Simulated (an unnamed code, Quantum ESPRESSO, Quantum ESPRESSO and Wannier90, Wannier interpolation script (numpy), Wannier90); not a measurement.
# Spin Hall response of W

Aim: the intrinsic spin Hall conductivity of W and its change with filling.

Program: Quantum ESPRESSO and Wannier90. Level of theory: PBE, plane waves, spinors with spin–orbit coupling; Wannier interpolation. Results are calculated unless marked as measured.

## 1. Set-up

Symmetry: Im-3m, No. 229, cubic system. Conventional cell: a = 3.165 Å, b = 3.165 Å, c = 3.165 Å, α = 90.00°, β = 90.00°, γ = 90.00°. Nearest to W lie 8 W at 2.74 Å.

The cell is taken from the Crystallography Open Database. 

## 2. Self-consistent run

Without spin–orbit coupling the spin Hall conductivity of a non-magnetic crystal vanishes, so the run uses two-component states. It also sets the energy scale for the windows of the Wannier step.

scf.in

```
&control
  calculation = 'scf', prefix = 'w', outdir = './tmp', pseudo_dir = './pseudo'
/
&system
  ibrav = 0, nat = 1, ntyp = 1
  ecutwfc = 63
  occupations = 'smearing', smearing = 'fd', degauss = 0.003675
  nbnd = 29
  noncolin = .true., lspinorb = .true.
/
&electrons
  conv_thr = 1e-09, mixing_beta = 0.4, mixing_mode = 'plain', electron_maxstep = 100
/
CELL_PARAMETERS angstrom
 -1.58234500 1.58234500 1.58234500
 1.58234500 -1.58234500 1.58234500
 1.58234500 1.58234500 -1.58234500
ATOMIC_SPECIES
 W 1.0 W.upf
ATOMIC_POSITIONS crystal
 W 0.00000000 0.00000000 0.00000000
K_POINTS automatic
 9 9 9 0 0 0
```

Command:

```bash
$ OMP_NUM_THREADS=1 mpirun -n 4 pw.x -nk 4 -in scf.in > scf.out
```

Output:

```text
[excerpt: banner, timings and solver notes left out]
Program PWSCF v.7.5 starts
     bravais-lattice index     =            0
     lattice parameter (alat)  =       5.1792  a.u.
     unit-cell volume          =     106.9449 (a.u.)^3
     number of atoms/cell      =            1
     number of atomic types    =            1
     number of electrons       =        14.00
     number of Kohn-Sham states=           29
     kinetic-energy cutoff     =      63.0000  Ry
     charge density cutoff     =     252.0000  Ry
     scf convergence threshold =      1.0E-09
     mixing beta               =       0.4000
     number of iterations used =            8  plain     mixing
     Exchange-correlation= PBE
                           (   1   4   3   4   0   0   0)
     Non magnetic calculation with spin-orbit
     celldm(1)=   5.179176  celldm(2)=   0.000000  celldm(3)=   0.000000
     celldm(4)=   0.000000  celldm(5)=   0.000000  celldm(6)=   0.000000
     crystal axes: (cart. coord. in units of alat)
               a(1) = (  -0.577350   0.577350   0.577350 )
               a(2) = (   0.577350  -0.577350   0.577350 )
               a(3) = (   0.577350   0.577350  -0.577350 )
     reciprocal axes: (cart. coord. in units 2 pi/alat)
               b(1) = ( -0.000000  0.866025  0.866025 )
               b(2) = (  0.866025 -0.000000  0.866025 )
               b(3) = (  0.866025  0.866025  0.000000 )
     PseudoPot. # 1 for W  read from file:
     ./pseudo/W.upf
     Pseudo is Norm-conserving + core correction, Zval = 14.0
     Generated using ONCVPSP code by D. R. Hamann
     atomic species   valence    mass     pseudopotential
     W                14.00     1.00000     W ( 1.00)
     48 Sym. Ops., with inversion, found
   Cartesian axes
     site n.     atom                  positions (alat units)
         1        W      tau(   1) = (   0.0000000   0.0000000   0.0000000  )
     number of k points=    35  Fermi-Dirac smearing, width (Ry)=  0.0037
                       cart. coord. in units 2pi/alat
        k(    1) = (   0.0000000   0.0000000   0.0000000), wk =   0.0013717
        k(    2) = (   0.0962250   0.0962250   0.0000000), wk =   0.0164609
        k(    3) = (   0.1924501   0.1924501   0.0000000), wk =   0.0164609
        k(    4) = (   0.2886751   0.2886751   0.0000000), wk =   0.0164609
        k(    5) = (   0.3849002   0.3849002   0.0000000), wk =   0.0164609
        k(    6) = (   0.1924501   0.0962250   0.0962250), wk =   0.0329218
        k(    7) = (   0.2886751   0.1924501   0.0962250), wk =   0.0658436
        k(    8) = (   0.3849002   0.2886751   0.0962250), wk =   0.0658436
[... cut ...]
    26.9778  26.9778  31.3535  31.3535  32.2615  32.2615  35.2067  35.2067
    41.9508  41.9508  43.2323  43.2323  46.0331
          k =-0.0000-0.0000 0.5774 (   884 PWs)   bands (ev):
   -51.2072 -51.2072 -22.8285 -22.8285 -13.2726 -13.2726 -13.1147 -13.1147
    18.0362  18.0362  18.1026  18.1026  23.0875  23.0875  23.7672  23.7672
    25.6535  25.6535  26.6553  26.6553  36.9465  36.9465  38.5783  38.5783
    38.8724  38.8724  44.1376  44.1376  47.9845
          k = 0.0000-0.0962 0.6736 (   898 PWs)   bands (ev):
   -51.1829 -51.1829 -22.8827 -22.8827 -13.3924 -13.3924 -13.1854 -13.1854
    17.4734  17.4734  17.7546  17.7546  23.5880  23.5880  24.3283  24.3283
    27.4905  27.4905  29.0721  29.0721  33.4967  33.4967  35.2601  35.2601
    41.3046  41.3046  44.3310  44.3310  45.4642
          k =-0.7698-0.0962-0.0962 (   895 PWs)   bands (ev):
   -51.1713 -51.1713 -22.9068 -22.9068 -13.4154 -13.4154 -13.2476 -13.2476
    17.2731  17.2731  17.3238  17.3238  23.7799  23.7799  26.7054  26.7054
    26.7195  26.7195  31.0608  31.0608  32.5073  32.5073  32.7073  32.7073
    41.8042  41.8042  44.5341  44.5355  44.6233
          k = 0.0000 0.0000 0.7698 (   880 PWs)   bands (ev):
   -51.1603 -51.1603 -22.9288 -22.9288 -13.3821 -13.3821 -13.3578 -13.3578
    16.8777  16.8777  16.9566  16.9566  26.1370  26.1370  26.7871  26.7871
    27.5955  27.5955  29.4788  29.4788  31.8689  31.8689  33.0054  33.0054
    39.6884  39.6884  45.1694  45.1694  45.5828
     the Fermi energy is    22.6628 ev
!    total energy              =    -152.00260004 Ry
     estimated scf accuracy    <          1.5E-11 Ry
     smearing contrib. (-TS)   =      -0.00064733 Ry
     internal energy E=F+TS    =    -152.00195271 Ry
     The total energy is F=E-TS. E is the sum of the following terms:
     one-electron contribution =     -15.53135310 Ry
     hartree contribution      =      16.06481787 Ry
     xc contribution           =     -33.26411959 Ry
     ewald contribution        =    -119.27129789 Ry
     convergence has been achieved in   9 iterations
     XML data file, charge density, pseudopotentials, collected wavefunctions
     Called by init_run:
     Called by electrons:
     Called by c_bands:
     Called by *egterg:
     Called by h_psi:
                                        0.00s GPU  (     373 calls)
     General routines
     Parallel routines
=------------------------------------------------------------------------------=
   JOB DONE.
=------------------------------------------------------------------------------=
=------------------------------------------------------------------------------=
   JOB DONE.
=------------------------------------------------------------------------------=
```

Elapsed: 8.3 s, on 4 MPI ranks of Arm Neoverse V2, shared host; 33 s of CPU time.

This step gave:

| Quantity | Value |
| --- | --- |
| Fermi energy | 22.66 eV |

The run, held to time reversal, converged; its Fermi energy lies at 22.66 eV on this program's zero.

## 3. States along a path

A path that lies mostly off the mesh serves as the test of the interpolation.

bands.in

```
&control
  calculation = 'bands', prefix = 'w', outdir = './tmp', pseudo_dir = './pseudo', verbosity = 'low'
/
&system
  ibrav = 0, nat = 1, ntyp = 1
  ecutwfc = 63
  occupations = 'smearing', smearing = 'fd', degauss = 0.003675
  nbnd = 29
  noncolin = .true., lspinorb = .true.
/
&electrons
  conv_thr = 1e-09, mixing_beta = 0.4, mixing_mode = 'plain', electron_maxstep = 100, diago_full_acc = .true.
/
CELL_PARAMETERS angstrom
 -1.58234500 1.58234500 1.58234500
 1.58234500 -1.58234500 1.58234500
 1.58234500 1.58234500 -1.58234500
ATOMIC_SPECIES
 W 1.0 W.upf
ATOMIC_POSITIONS crystal
 W 0.00000000 0.00000000 0.00000000
K_POINTS crystal_b
6
 0.00000000 0.00000000 0.00000000 10
 0.50000000 -0.50000000 0.50000000 10
 0.00000000 -0.00000000 0.50000000 10
 0.00000000 0.00000000 0.00000000 10
 0.25000000 0.25000000 0.25000000 10
 0.50000000 -0.50000000 0.50000000 10
```

Command:

```bash
$ OMP_NUM_THREADS=1 mpirun -n 4 pw.x -nk 4 -in bands.in > bands.out
```

Output:

```text
[excerpt: banner, timings and solver notes left out]
[banner, memory and clock lines left out]
     bravais-lattice index     =            0
     lattice parameter (alat)  =       5.1792  a.u.
     unit-cell volume          =     106.9449 (a.u.)^3
     number of atoms/cell      =            1
     number of atomic types    =            1
     number of electrons       =        14.00
     number of Kohn-Sham states=           29
     kinetic-energy cutoff     =      63.0000  Ry
     charge density cutoff     =     252.0000  Ry
     Exchange-correlation= PBE
[...]
27.7263  27.7263  29.8001  29.8001  31.8666  31.8666  32.0082  32.0082
    39.4301  39.4301  45.4908  45.4908  45.5193
          k = 0.0000 0.8660 0.0000 (   904 PWs)   bands (ev):
   -51.1541 -51.1541 -22.9415 -22.9415 -13.3913 -13.3913 -13.3913 -13.3913
    16.7214  16.7214  16.7214  16.7214  27.5258  27.5258  27.5258  27.5258
    28.2505  28.2505  28.9965  28.9965  31.5846  31.5846  31.5846  31.5846
    38.7107  38.7107  45.7922  45.7922  45.7922
     XML data file, pseudopotentials, collected wavefunctions
                                        0.00s GPU  (     578 calls)
                                        0.00s GPU  (     578 calls)
```

Run time: 9.2 s. Hardware: 4 MPI ranks.

## 4. States on the Wannier mesh

This interface needs every point of a uniform mesh, without symmetry, and many empty states for the outer window.

nscf.in

```
&control
  calculation = 'nscf', prefix = 'w', outdir = './tmp', pseudo_dir = './pseudo', verbosity = 'low'
/
&system
  ibrav = 0, nat = 1, ntyp = 1
  ecutwfc = 63
  occupations = 'smearing', smearing = 'fd', degauss = 0.003675
  nbnd = 46
  noncolin = .true., lspinorb = .true.
  nosym = .true., noinv = .true.
/
&electrons
  conv_thr = 1e-09, mixing_beta = 0.4, mixing_mode = 'plain', electron_maxstep = 100, diago_full_acc = .true.
/
CELL_PARAMETERS angstrom
 -1.58234500 1.58234500 1.58234500
 1.58234500 -1.58234500 1.58234500
 1.58234500 1.58234500 -1.58234500
ATOMIC_SPECIES
 W 1.0 W.upf
ATOMIC_POSITIONS crystal
 W 0.00000000 0.00000000 0.00000000
K_POINTS crystal
216
 0.0000000000 0.0000000000 0.0000000000 0.00462963
 0.0000000000 0.0000000000 0.1666666667 0.00462963
 0.0000000000 0.0000000000 0.3333333333 0.00462963
 ... (the rest of the uniform mesh)
```

Command:

```bash
$ OMP_NUM_THREADS=1 mpirun -n 4 pw.x -nk 4 -in nscf.in > nscf.out
```

Output:

```text
[excerpt: banner, timings and solver notes left out]
[banner, memory and clock lines left out]
     bravais-lattice index     =            0
     lattice parameter (alat)  =       5.1792  a.u.
     unit-cell volume          =     106.9449 (a.u.)^3
     number of atoms/cell      =            1
     number of atomic types    =            1
     number of electrons       =        14.00
     number of Kohn-Sham states=           46
     kinetic-energy cutoff     =      63.0000  Ry
     charge density cutoff     =     252.0000  Ry
[...]
Dense  grid:     7155 G-vectors     FFT dimensions: (  27,  27,  27)
     The potential is recalculated from file :
     ./tmp/w.save/charge-density
     Starting wfcs are   20 randomized atomic wfcs +   26 random wfcs
     Band Structure Calculation
     End of band structure calculation
     Number of k-points >= 100: set verbosity='high' to print the bands.
     the Fermi energy is    22.7843 ev
     (compare with:    22.6628 eV, computed in scf)
     XML data file, pseudopotentials, collected wavefunctions
                                        0.00s GPU  (    2651 calls)
                                        0.00s GPU  (    2651 calls)
```

Run time: 75 s. Hardware: 4 MPI ranks.

## 5. Overlaps, projections and spin matrices

Overlaps between neighbouring points give spreads and the position operator; the spin matrices serve the spin current.

pw2wan.in

```
&inputpp
  outdir = './tmp', prefix = 'w', seedname = 'w'
  write_mmn = .true., write_amn = .true., write_spn = .true., spn_formatted = .true.
/
```

Command:

```bash
$ OMP_NUM_THREADS=1 mpirun -n 4 pw2wannier90.x -in pw2wan.in > pw2wannier90.out
```

Output:

```text
[excerpt: banner, timings and solver notes left out]
[banner, memory and clock lines left out]
     Reading nscf_save data
     ./tmp/w.save/
     IMPORTANT: XC functional enforced from input :
     Exchange-correlation= PBE
                           (   1   4   3   4   0   0   0)
     Any further DFT definition will be discarded
     Please, verify this is what you really want
     Reading collected, re-writing distributed wavefunctions
      Spin CASE ( non-collinear )
  Wannier mode is: standalone
  -----------------
  *** Reading nnkp
  -----------------
[...]
0.000000    0.000000    0.000000  1  1  1    1.000000
[... cut ...]
  *** Compute  A projections
  Number of local k points =      216
  AMN calculated
  ---------------
  *** Compute  M
  ---------------
  Number of local k points =      216
  MMN calculated
  ------------------
  *** Compute  Spin
  ------------------
  Number of local k points =      216
  SPIN calculated
  *** Orbital terms are not computed
  *** SHC terms are not computed
  ----------------
  *** Write bands
  ----------------
  *** Plot info is not printed
  *** Parity info is not printed
  ------------
  *** Stop pp
  ------------
     Internal routines:
     Internal routines:
```

Elapsed: 18 s, on 4 MPI ranks.

## 6. Wannier90

The subspace is chosen for smoothness across the zone with the frozen states kept; with no localisation steps the functions are the projections of the trial orbitals on that subspace.

w.win

```
num_wann = 18
num_bands = 38
exclude_bands = 1-8
dis_win_max = 64.8
dis_froz_max = 25.66
dis_num_iter = 40
dis_conv_tol = 1e-7
dis_mix_ratio = 0.8
num_iter = 0
conv_tol = 1e-6
conv_window = 4
num_print_cycles = 50
guiding_centres = true
spinors = true
spn_formatted = true
write_u_matrices = true
begin projections
f=0.000000,0.000000,0.000000:s;p;d
end projections
begin unit_cell_cart
ang
 -1.58234500 1.58234500 1.58234500
 1.58234500 -1.58234500 1.58234500
 1.58234500 1.58234500 -1.58234500
end unit_cell_cart
begin atoms_frac
W 0.00000000 0.00000000 0.00000000
end atoms_frac
mp_grid = 6 6 6
begin kpoints
 0.0000000000 0.0000000000 0.0000000000
 0.0000000000 0.0000000000 0.1666666667
 0.0000000000 0.0000000000 0.3333333333
 ... (the rest of the uniform mesh)
end kpoints
```

Command:

```bash
$ OMP_NUM_THREADS=1 mpirun -n 4 wannier90.x w > wannier90.out
```

Output:

```text
[excerpt: banners, tables of k-points and intermediate centres left out]
                                    SYSTEM
                                    ------
                              Lattice Vectors (Ang)
                    a_1    -1.582345   1.582345   1.582345
                    a_2     1.582345  -1.582345   1.582345
                    a_3     1.582345   1.582345  -1.582345
                   Unit Cell Volume:      15.84760  (Ang^3)
                        Reciprocal-Space Vectors (Ang^-1)
                    b_1     0.000000   1.985403   1.985403
                    b_2     1.985403   0.000000   1.985403
                    b_3     1.985403   1.985403   0.000000
 *----------------------------------------------------------------------------*
 |   Site       Fractional Coordinate          Cartesian Coordinate (Ang)     |
 +----------------------------------------------------------------------------+
 | w    1   0.00000   0.00000   0.00000   |    0.00000   0.00000   0.00000    |
 *----------------------------------------------------------------------------*
                                ------------
                                K-POINT GRID
                                ------------
[... cut ...]
 Final State
  WF centre and spread    1  (  0.000000, -0.000000, -0.000000 )     2.10177681
  WF centre and spread    2  (  0.000000,  0.000000,  0.000000 )     2.10177681
  WF centre and spread    3  (  0.000000, -0.000000, -0.000000 )     2.26612443
  WF centre and spread    4  ( -0.000000,  0.000000,  0.000000 )     2.26612443
  WF centre and spread    5  (  0.000000, -0.000000, -0.000000 )     2.26623290
  WF centre and spread    6  (  0.000000,  0.000000, -0.000000 )     2.26623290
  WF centre and spread    7  ( -0.000000,  0.000000, -0.000000 )     2.26623290
  WF centre and spread    8  (  0.000000, -0.000000,  0.000000 )     2.26623290
  WF centre and spread    9  (  0.000000,  0.000000,  0.000000 )     1.16642727
  WF centre and spread   10  ( -0.000000, -0.000000, -0.000000 )     1.16642727
  WF centre and spread   11  (  0.000000, -0.000000, -0.000000 )     1.01160161
  WF centre and spread   12  ( -0.000000,  0.000000,  0.000000 )     1.01160161
  WF centre and spread   13  ( -0.000000, -0.000000, -0.000000 )     1.01160161
  WF centre and spread   14  ( -0.000000,  0.000000, -0.000000 )     1.01160161
  WF centre and spread   15  ( -0.000000,  0.000000, -0.000000 )     1.16642976
  WF centre and spread   16  ( -0.000000,  0.000000, -0.000000 )     1.16642976
  WF centre and spread   17  ( -0.000000,  0.000000, -0.000000 )     1.01160277
  WF centre and spread   18  (  0.000000, -0.000000,  0.000000 )     1.01160277
  Sum of centres and spreads (  0.000000,  0.000000,  0.000000 )    28.53606013
         Spreads (Ang^2)       Omega I      =    16.694801829
        ================       Omega D      =     0.002885652
                               Omega OD     =    11.838372649
    Final Spread (Ang^2)       Omega Total  =    28.536060129
 Writing checkpoint file w.chk... done
 *---------------------------------------------------------------------------*
 |                               PLOTTING                                    |
 *---------------------------------------------------------------------------*
 *===========================================================================*
 *===========================================================================*
 All done: wannier90 exiting
```

Wannier90's subspace iteration was stopped at its cap, which is common practice; the check of the interpolation is the first test of the model.

Read from the output:

```
gauge-invariant spread : 16.69 Å²
diagonal spread        : 0.002886 Å²
off-diagonal spread    : 11.84 Å²
total spread           : 28.54 Å²
```

[end of part 1 of 2]

[Logs and program files are shortened in this print: banners, set-up blocks, solver, clock and traceback lines can be left out without a mark of their own.]

[Logs are printed without paths, hosts, clocks, repeated set-up lines and the standing remarks that a program may print on its own settings, such as how far it seeks lower states.]

[Hosts, paths, dates, database ids (printed as entryN), source tags and the programs' standing remarks are cut or masked in the printed files.]

[Where a cell is said to come from a database of computed structures, the database is the Materials Project.]

[Lattice constants of own cells that a recipe calls measured were typed without a cited source.]
